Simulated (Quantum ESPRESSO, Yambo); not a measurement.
A series of runs on CdSe (F-43m).

The structure is cubic, space group F-43m (No. 216). Conventional cell: a = 6.050 Å, b = 6.050 Å, c = 6.050 Å, α = 90.00°, β = 90.00°, γ = 90.00°. Nearest to Cd lie 4 Se at 2.62 Å. Se has 4 Cd at 2.62 Å nearest. Farther neighbours and most contacts between anions are not listed.

```
Cd Se
1.0
     0.00000    3.02500    3.02500
     3.02500    0.00000    3.02500
     3.02500    3.02500    0.00000
Cd Se
1 1
Direct
  0.00000 0.00000 0.00000
  0.75000 0.75000 0.75000
```

The lattice is a measured one from papers, the positions are the Materials Project's; both are kept fixed.

G0W0 on PBE (4×4×4 mesh, Godby-Needs plasmon pole) with the bands raised and the other setting held. Program: Yambo 5.3.0.

| run | 1000 / bands | G0W0 gap (eV) |
| --- | --- | --- |
| 377 bands, screening to 197.3 eV | 2.653 | 1.339 |
| 276 bands, screening to 197.3 eV | 3.623 | 1.330 |
| 187 bands, screening to 197.3 eV | 5.348 | 1.309 |
| 66 bands, screening to 197.3 eV | 15.15 | 1.229 |
| 42 bands, screening to 197.3 eV | 23.81 | 1.270 |

Q: Fit the values against 1000 / bands by a straight line and predict the withheld run, 111 bands, screening to 197.3 eV (1000 / bands = 9.009). How good is the prediction?

Least squares: the means are x = 10.12 and y = 1.295 eV; Σ(x − x̄)(y − ȳ) = -1.301 and Σ(x − x̄)² = 333.5, so the slope is -0.003901.

G0W0: 1.335 −0.00390 x eV, with an r.m.s. residual of 0.026 eV. It predicts 1.300 eV; the run gave 1.261 eV, a miss of −0.039 eV, 35 % of the range of the series. The form is too simple for this series: the cheapest rung is not yet where the law holds.

With all rows in place the slope between neighbours lies between -0.01296 and +0.004749, so the series is no line and its intercept is not to be trusted.

Bands and cutoff are coupled, so one setting never gives the basis limit.

Limits: not at the basis limit; no spin-orbit coupling; coarse k mesh.

Wall times in the study that this comes from, which may hold more runs than are used here (PBE, CdSe, 2 atoms, cutoff 104 Ry), all on 8 MPI ranks of Intel Xeon at 2.60GHz (Ice Lake), shared host:

| program | run | k-mesh | bands | wall time |
| --- | --- | --- | --- | --- |
| Quantum ESPRESSO's pw.x | SCF | 6×6×6 | – | 7 s |
| Quantum ESPRESSO's pw.x | states at fixed density | 4×4×4 | 377 | 29 s |

Each time is that of one step. Some steps read the files of earlier runs, which need not all be listed here.

[Paths, hosts, dates, memory and timing lines, banners, echoed tables and standing remarks are left out of the program output.]

[Logs are printed without paths, hosts, clocks, repeated set-up lines and the standing remarks that a program may print on its own settings, such as how far it seeks lower states.]

[Runs of the session that timed out or met a known fault of the program may be left out.]

[Hosts, paths, dates, database ids (printed as entryN), source tags and the programs' standing remarks are cut or masked in the printed files.]

[This study's Quantum ESPRESSO runs used version 7.5.]
